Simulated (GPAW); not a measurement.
## Quasiparticle gap of Li2Se (Fm-3m) in GPAW

Symmetry: Fm-3m, No. 225, cubic system. The conventional cell has a = 6.005 Å, b = 6.005 Å, c = 6.005 Å, α = 90.00°, β = 90.00°, γ = 90.00°. Nearest to Li lie 4 Se at 2.60 Å. Nearest to Se lie 8 Li at 2.60 Å. Farther neighbours and most contacts between anions are not listed.

- method: DFT, PBE, plane waves, PAW (and 1 further level or step)
- program: GPAW 26.7.0
- settings of one run: cutoff 600 eV, GPAW PAW setups 1.2.1 data release, 4×4×4 k-mesh, nbands 495
- cost: 3 runs, 76 s in all on 4 MPI ranks of Arm Neoverse V2, shared host (the runs of this entry)
- notes: The cell and positions come from the Crystallography Open Database and are kept as given unless a step says otherwise. Limits: no spin-orbit coupling. Bands and cutoff are finite, so the gap is not at the basis limit. The miss can reach some tenths of an eV and take either sign; the mesh is an error of its own. The 4×4×4 mesh is coarse for this cell, which bears on the long-range parts of exchange and screening.
- PBE gap: 2.97 eV, indirect
- G0W0 gap on the mesh: 4.42 eV
- GW settings: 4×4×4 mesh, 225 bands, screening to 150 eV, Godby-Needs plasmon pole
- known limits: not at the basis limit; no spin-orbit coupling; coarse k mesh

G0W0 moves the gap on the mesh from 2.97 eV to 4.42 eV (+1.45 eV), with Z of 0.79 and 0.83 at the edges. Only 2 of the mesh's irreducible points were corrected, so a valley elsewhere could overtake.

[Runs of the session that timed out or met a known fault of the program may be left out.]

[Hosts, paths, dates, database ids (printed as entryN), source tags and the programs' standing remarks are cut or masked in the printed files.]
